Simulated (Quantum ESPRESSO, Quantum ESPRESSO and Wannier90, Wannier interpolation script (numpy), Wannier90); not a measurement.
# Strain and the Hall conductivities of Rh

Aim: follow the Hall conductivities of Rh as the cell is strained.

Program: Quantum ESPRESSO and Wannier90. Level of theory: PBE, plane waves, spinors with spin–orbit coupling; Wannier interpolation. Results are calculated unless marked as measured.

Report form: the programs' logs are mostly left out.

The database entry behind the starting cell differs from later determinations by our own check (an axis about 0.2 % short against later determinations), so it need not match the best structure at ambient conditions.

**1. Set-up**

The structure is cubic, space group Fm-3m (No. 225). The conventional cell has a = 3.796 Å, b = 3.796 Å, c = 3.796 Å, α = 90.00°, β = 90.00°, γ = 90.00°. Nearest to Rh lie 12 Rh at 2.68 Å.

The cell is taken from the Crystallography Open Database. 

**2. The state with spin–orbit coupling, Quantum ESPRESSO**

A spin Hall current needs spin–orbit coupling here, so the states are spinors from the start. The run fixes the density and the energy scale for the windows of the Wannier step.

Input file scf.in:

```
&control
  calculation = 'scf', prefix = 'w', outdir = './tmp', pseudo_dir = './pseudo'
/
&system
  ibrav = 0, nat = 1, ntyp = 1
  ecutwfc = 75
  occupations = 'smearing', smearing = 'fd', degauss = 0.003675
  nbnd = 29
  noncolin = .true., lspinorb = .true.
/
&electrons
  conv_thr = 1e-09, mixing_beta = 0.4, mixing_mode = 'plain', electron_maxstep = 100
/
CELL_PARAMETERS angstrom
 0.00000000 1.89785000 1.89785000
 1.89785000 0.00000000 1.89785000
 1.89785000 1.89785000 0.00000000
ATOMIC_SPECIES
 Rh 1.0 Rh.upf
ATOMIC_POSITIONS crystal
 Rh 0.00000000 0.00000000 0.00000000
K_POINTS automatic
 9 9 9 0 0 0
```

Started as:

```sh
OMP_NUM_THREADS=1 mpirun -n 4 pw.x -nk 4 -in scf.in > scf.out
```

It took 6.8 s on 4 MPI ranks of Arm Neoverse V2, shared host; 27 s of CPU time.

Numbers from this step:

| Item | Value |
| --- | --- |
| Fermi energy | 22.79 eV |

The run, held to time reversal, converged; its Fermi energy lies at 22.79 eV on this program's zero.

**3. States on the Wannier mesh**

This interface needs every point of a uniform mesh, without symmetry, and many empty states for the outer window.

Input file nscf.in:

```
&control
  calculation = 'nscf', prefix = 'w', outdir = './tmp', pseudo_dir = './pseudo', verbosity = 'low'
/
&system
  ibrav = 0, nat = 1, ntyp = 1
  ecutwfc = 75
  occupations = 'smearing', smearing = 'fd', degauss = 0.003675
  nbnd = 46
  noncolin = .true., lspinorb = .true.
  nosym = .true., noinv = .true.
/
&electrons
  conv_thr = 1e-09, mixing_beta = 0.4, mixing_mode = 'plain', electron_maxstep = 100, diago_full_acc = .true.
/
CELL_PARAMETERS angstrom
 0.00000000 1.89785000 1.89785000
 1.89785000 0.00000000 1.89785000
 1.89785000 1.89785000 0.00000000
ATOMIC_SPECIES
 Rh 1.0 Rh.upf
ATOMIC_POSITIONS crystal
 Rh 0.00000000 0.00000000 0.00000000
K_POINTS crystal
216
 0.0000000000 0.0000000000 0.0000000000 0.00462963
 0.0000000000 0.0000000000 0.1666666667 0.00462963
 0.0000000000 0.0000000000 0.3333333333 0.00462963
 ... (the rest of the uniform mesh)
```

Started as:

```sh
OMP_NUM_THREADS=1 mpirun -n 4 pw.x -nk 4 -in nscf.in > nscf.out
```

Elapsed: 51 s, on 4 MPI ranks.

**4. The interface to Wannier90**

Overlaps between neighbouring points give spreads and the position operator; the spin matrices serve the spin current.

Input file pw2wan.in:

```
&inputpp
  outdir = './tmp', prefix = 'w', seedname = 'w'
  write_mmn = .true., write_amn = .true., write_spn = .true., spn_formatted = .true.
/
```

Started as:

```sh
OMP_NUM_THREADS=1 mpirun -n 4 pw2wannier90.x -in pw2wan.in > pw2wannier90.out
```

Elapsed: 16 s, on 4 MPI ranks; 65 s of CPU time.

**5. Subspace and localisation**

Wannier90 first disentangles the subspace, then fixes the gauge.

Input file w.win:

```
num_wann = 18
num_bands = 38
exclude_bands = 1-8
dis_win_max = 65.16
dis_froz_max = 25.79
dis_num_iter = 200
dis_conv_tol = 1e-7
dis_mix_ratio = 0.8
num_iter = 200
conv_tol = 1e-6
conv_window = 4
num_print_cycles = 50
guiding_centres = true
spinors = true
spn_formatted = true
write_u_matrices = true
begin projections
f=0.000000,0.000000,0.000000:s;p;d
end projections
begin unit_cell_cart
ang
 0.00000000 1.89785000 1.89785000
 1.89785000 0.00000000 1.89785000
 1.89785000 1.89785000 0.00000000
end unit_cell_cart
begin atoms_frac
Rh 0.00000000 0.00000000 0.00000000
end atoms_frac
mp_grid = 6 6 6
begin kpoints
 0.0000000000 0.0000000000 0.0000000000
 0.0000000000 0.0000000000 0.1666666667
 0.0000000000 0.0000000000 0.3333333333
 ... (the rest of the uniform mesh)
end kpoints
```

Started as:

```sh
OMP_NUM_THREADS=1 mpirun -n 4 wannier90.x w > wannier90.out
```

Numbers from this step:

```
gauge-invariant spread : 14.16 Å²
diagonal spread        : 8.31e-4 Å²
off-diagonal spread    : 8.919 Å²
total spread           : 23.08 Å²
```

Interpolated by postw90 (geninterp) along a path through the zone, the model misses the run's bands near the Fermi energy by 16 meV r.m.s. (105 meV at most).

**6. Interpolation on dense meshes**

The spin Berry curvature peaks sharply where spin–orbit coupling splits states near the Fermi energy, so the sum is repeated on finer meshes, and a temperature smooths the occupation step.

A script takes Wannier90's subspace and gauge as they are, with no iterations of its own, and reads the exact spin matrices. Pairs of states closer than 0.02 eV are damped in the spin and orbital sums (the key broadening serves the optics alone). Meshes are rounded to multiples of the Wannier mesh, and the results are averaged over the point group, which imposes its zeros and equalities. The key l_leaves_out drops the listed p shells from the orbital operator. 

Input file berry.in:

```
seed = w
model = wannier90
reduce_mesh = true
fermi_energy = 22.79232
temperature = 300
threads = 4
electrons = 9
meshes = 42 42 42  96 96 96  144 144 144
outer_window = 14.64 65.16
frozen_window = 14.64 25.79
l_leaves_out = 2  # p shells of the metals
broadening = 0.2
```

Started as:

```sh
python berry.py berry.in
```

Wall time 27 s (4 threads); peak memory 0.26 GiB; 1.7 min of CPU time.

Counting electrons on the dense mesh moves the Fermi energy by +58 meV from the typed one; the mesh and smearing of the self-consistent run and the miss of the model all enter. All sums of the script use the moved value.

The model follows the run's bands within 1.5 eV of the Fermi energy to 16 meV r.m.s. and 105 meV at worst, inside the 50 and 400 meV that were set as limits.

On the meshes from coarse to fine the spin Hall component z:xy at 300 K reads 1007, 1015 and 1016 (hbar/e) S/cm. The last step changes it by under 1 %, so at the Fermi energy the sum has settled for this model.

T = 300 K, mesh [144, 144, 144]. Table of spin Hall conductivity, z:xy = x:yz = y:zx by shift of the Fermi energy, zero at the neutral filling:

shift of the Fermi energy (eV), spin Hall conductivity, z:xy = x:yz = y:zx ((hbar/e) S/cm) and a bar from the least value:
```
    -1.50       -179 ##
    -1.35       -134 ###
    -1.20       -173 ##
    -1.05       -284 
    -0.95       -122 ###
    -0.80         19 #####
    -0.65        134 #######
    -0.50        253 #########
    -0.35        372 ###########
    -0.20        570 ###############
    -0.05        880 ####################
     0.00       1016 ######################
     0.05       1157 #########################
     0.20       1473 ##############################
     0.35       1401 #############################
     0.50       1361 ############################
     0.65       1074 #######################
     0.80        802 ###################
     0.95        548 ##############
     1.05        396 ############
     1.20        296 ##########
     1.35        251 #########
     1.50        218 #########
```

**7. Self-consistent run, Quantum ESPRESSO**

The cell is changed (axial strain -0.040, counted from the unstrained cell), and the chain is run anew.

The cell differs from the one that the last finished run ended in (a 2.684 → 2.659 Å, b 2.684 → 2.659 Å, c 2.684 → 2.739 Å, α 60.0 → 59.0°, β 60.0 → 59.0°, γ 60.0 → 62.0°).

scf.in, as its differences from that of step 2:

```diff
@@ -14,5 +14,5 @@
 CELL_PARAMETERS angstrom
- 0.00000000 1.89785000 1.89785000
- 1.89785000 0.00000000 1.89785000
- 1.89785000 1.89785000 0.00000000
+ 0.00000000 1.93698505 1.82193600
+ 1.93698505 0.00000000 1.82193600
+ 1.93698505 1.93698505 0.00000000
 ATOMIC_SPECIES
```

Started as:

```sh
OMP_NUM_THREADS=1 mpirun -n 4 pw.x -nk 4 -in scf.in > scf.out
```

The job ended after 14 s (4 MPI ranks; 56 s of CPU time).

This step gave:

```yaml
fermi_energy: 22.81 eV
```

The run, held to time reversal, converged; its Fermi energy lies at 22.81 eV on this program's zero.

**8. Wannier90**

Wannier90 is run for this member, with up to 200 localisation steps.

w.win, as its differences from that of step 5:

```diff
@@ -3,4 +3,4 @@
 exclude_bands = 1-8
-dis_win_max = 65.16
-dis_froz_max = 25.79
+dis_win_max = 66.2
+dis_froz_max = 25.81
 dis_num_iter = 200
@@ -21,5 +21,5 @@
 ang
- 0.00000000 1.89785000 1.89785000
- 1.89785000 0.00000000 1.89785000
- 1.89785000 1.89785000 0.00000000
+ 0.00000000 1.93698505 1.82193600
+ 1.93698505 0.00000000 1.82193600
+ 1.93698505 1.93698505 0.00000000
 end unit_cell_cart
```

Started as:

```sh
OMP_NUM_THREADS=1 mpirun -n 4 wannier90.x w > wannier90.out
```

This step gave:

```yaml
gauge_invariant_spread: 13.75 Å²
diagonal_spread: 2.65e-4 Å²
off_diagonal_spread: 8.550 Å²
total_spread: 22.30 Å²
```

Interpolated by postw90 (geninterp) along a path through the zone, the model misses the run's bands near the Fermi energy by 18 meV r.m.s. (77 meV at most).

**9. Berry-phase sums**

The same sums are made on Wannier90's model.

Input file berry.in:

```
seed = w
model = wannier90
reduce_mesh = true
fermi_energy = 22.81241
temperature = 300
threads = 4
electrons = 9
meshes = 36 36 36  78 78 78  114 114 114
outer_window = 14.64 66.2
frozen_window = 14.64 25.81
l_leaves_out = 2  # p shells of the metals
broadening = 0.2
```

Started as:

```sh
python berry.py berry.in
```

Wall time 30 s (4 threads); peak memory 0.33 GiB.

Counting electrons on the dense mesh moves the Fermi energy by +40 meV from the typed one; the mesh and smearing of the self-consistent run and the miss of the model all enter. All sums of the script use the moved value.

The model follows the run's bands within 1.5 eV of the Fermi energy to 18 meV r.m.s. and 77 meV at worst, inside the 50 and 400 meV that were set as limits.

On the meshes from coarse to fine the spin Hall component z:xy at 300 K reads 1139, 1146 and 1152 (hbar/e) S/cm. The last step changes it by under 1 %, so at the Fermi energy the sum has settled for this model.

**10. The other members**

The remaining members follow the same steps, on meshes that follow the cell. Their meshes and the values on the three meshes of the zone sum are listed; a run whose values don't stand shows the reason.

| run | SCF mesh | Wannier mesh | finest sum | spin Hall value on the three meshes |
| --- | --- | --- | --- | --- |
| axial strain -0.020 | 9×9×9 | 6×6×6 | 114×114×114 | 1041, 1048, 1060 |
| axial strain +0.020 | 9×9×9 | 6×6×6 | 114×114×114 | 962, 988, 997 |
| axial strain +0.040 | 9×9×9 | 6×6×6 | 114×114×114 | 958, 1005, 995 |

**11. The runs together**

| run | spin Hall conductivity ((hbar/e) S/cm) | miss along the path near the Fermi energy, r.m.s. (eV) |
| --- | --- | --- |
| unstrained | 1016 | 0.0163 |
| axial strain -0.040 | 1152 | 0.0176 |
| axial strain -0.020 | 1060 | 0.025 |
| axial strain +0.020 | 997 | 0.0182 |
| axial strain +0.040 | 995 | 0.0153 |

The runs together, line z:xy. Table of spin Hall conductivity, z:xy by shift of the Fermi energy, zero at the neutral filling; values in (hbar/e) S/cm:

| shift of the Fermi energy (eV) | unstrained | axial strain -0.040 | axial strain -0.020 | axial strain +0.020 | axial strain +0.040 |
| --- | --- | --- | --- | --- | --- |
| -1.50 | -179 | -163 | -160 | -230 | -285 |
| -1.35 | -134 | -59.9 | -71.4 | -213 | -289 |
| -1.20 | -173 | 10 | -32.5 | -383 | -476 |
| -1.05 | -284 | 65.6 | -11.5 | -532 | -623 |
| -0.90 | -64.6 | 128 | 63 | -217 | -353 |
| -0.75 | 57.6 | 195 | 122 | -56.1 | -167 |
| -0.60 | 173 | 268 | 213 | 74 | -17.2 |
| -0.45 | 296 | 386 | 325 | 218 | 146 |
| -0.30 | 426 | 557 | 474 | 405 | 349 |
| -0.15 | 658 | 801 | 700 | 651 | 630 |
| 0.00 | 1016 | 1152 | 1060 | 997 | 995 |
| 0.15 | 1408 | 1511 | 1446 | 1333 | 1224 |
| 0.30 | 1447 | 1667 | 1560 | 1346 | 1254 |
| 0.45 | 1374 | 1467 | 1470 | 1272 | 1128 |
| 0.60 | 1213 | 1222 | 1266 | 1113 | 989 |
| 0.75 | 884 | 1100 | 965 | 854 | 850 |
| 0.90 | 632 | 725 | 671 | 604 | 583 |
| 1.05 | 396 | 462 | 425 | 380 | 364 |
| 1.20 | 296 | 321 | 308 | 294 | 287 |
| 1.35 | 251 | 268 | 260 | 252 | 249 |
| 1.50 | 218 | 231 | 224 | 220 | 219 |

The three components z:xy, x:yz and y:zx, in (ħ/e) S/cm:

| run | z:xy | x:yz | y:zx |
| --- | --- | --- | --- |
| unstrained | 1016 | 1016 | 1016 |
| axial strain -0.040 | 1152 | 1003 | 1037 |
| axial strain -0.020 | 1060 | 1003 | 1028 |
| axial strain +0.020 | 997 | 1060 | 1032 |
| axial strain +0.040 | 995 | 1128 | 1103 |

**12. A fit, tried on a run left out**

If no state crosses the Fermi energy abruptly, the value should move smoothly with the strain ε, and a parabola σ = c0 + c1 ε + c2 ε² should hold the slope and its change. Runs flagged as in doubt, or whose last mesh step exceeds 10 %, are not used. The run “axial strain +0.020” is left out of the fit.

| ε | computed ((hbar/e) S/cm) | fit | residual |
| --- | --- | --- | --- |
| -0.040 | 1152 | 1150 | 2 |
| -0.020 | 1060 | 1066 | -6 |
| 0.000 | 1016 | 1012 | 4 |
| 0.040 | 995 | 996 | -1 |

Least squares gives c0 = 1012, c1 = -1928 and c2 = 38120 (hbar/e) S/cm, with an r.m.s. residual of 3.7. At ε = 0.020 the fit gives (1012) + (-1928) × (0.020) + (38120) × (0.020)² = 989, and the run left out has 997.

**13. Results**

- spin Hall conductivity z:xy, unstrained: 1016 (hbar/e) S/cm
- spin Hall conductivity z:xy, axial strain -0.040: 1152 (hbar/e) S/cm
- spin Hall conductivity z:xy, axial strain -0.020: 1060 (hbar/e) S/cm
- spin Hall conductivity z:xy, axial strain +0.020: 997 (hbar/e) S/cm
- spin Hall conductivity z:xy, axial strain +0.040: 995 (hbar/e) S/cm

**Reading.** The component that moves most, z:xy, spans 995 to 1152 (ħ/e) S/cm over the 5 runs whose values stand. The fit misses the run left out by 8 (hbar/e) S/cm, against a spread of 157 over the series. All runs share the errors of the recipe, which such a test can't show. Axial strain changes the main axis by the stated share at fixed volume. Only the intrinsic part is computed; wherever there are carriers, scattering adds side-jump and skew parts of either sign.

[Logs and program files are shortened in this print: banners, set-up blocks, solver, clock and traceback lines can be left out without a mark of their own.]

[Logs are printed without paths, hosts, clocks, repeated set-up lines and the standing remarks that a program may print on its own settings, such as how far it seeks lower states.]

[Hosts, paths, dates, database ids (printed as entryN), source tags and the programs' standing remarks are cut or masked in the printed files.]

[Where a cell is said to come from a database of computed structures, the database is the Materials Project.]

[Lattice constants of own cells that a recipe calls measured were typed without a cited source.]

[This study's Quantum ESPRESSO runs used version 7.5.]
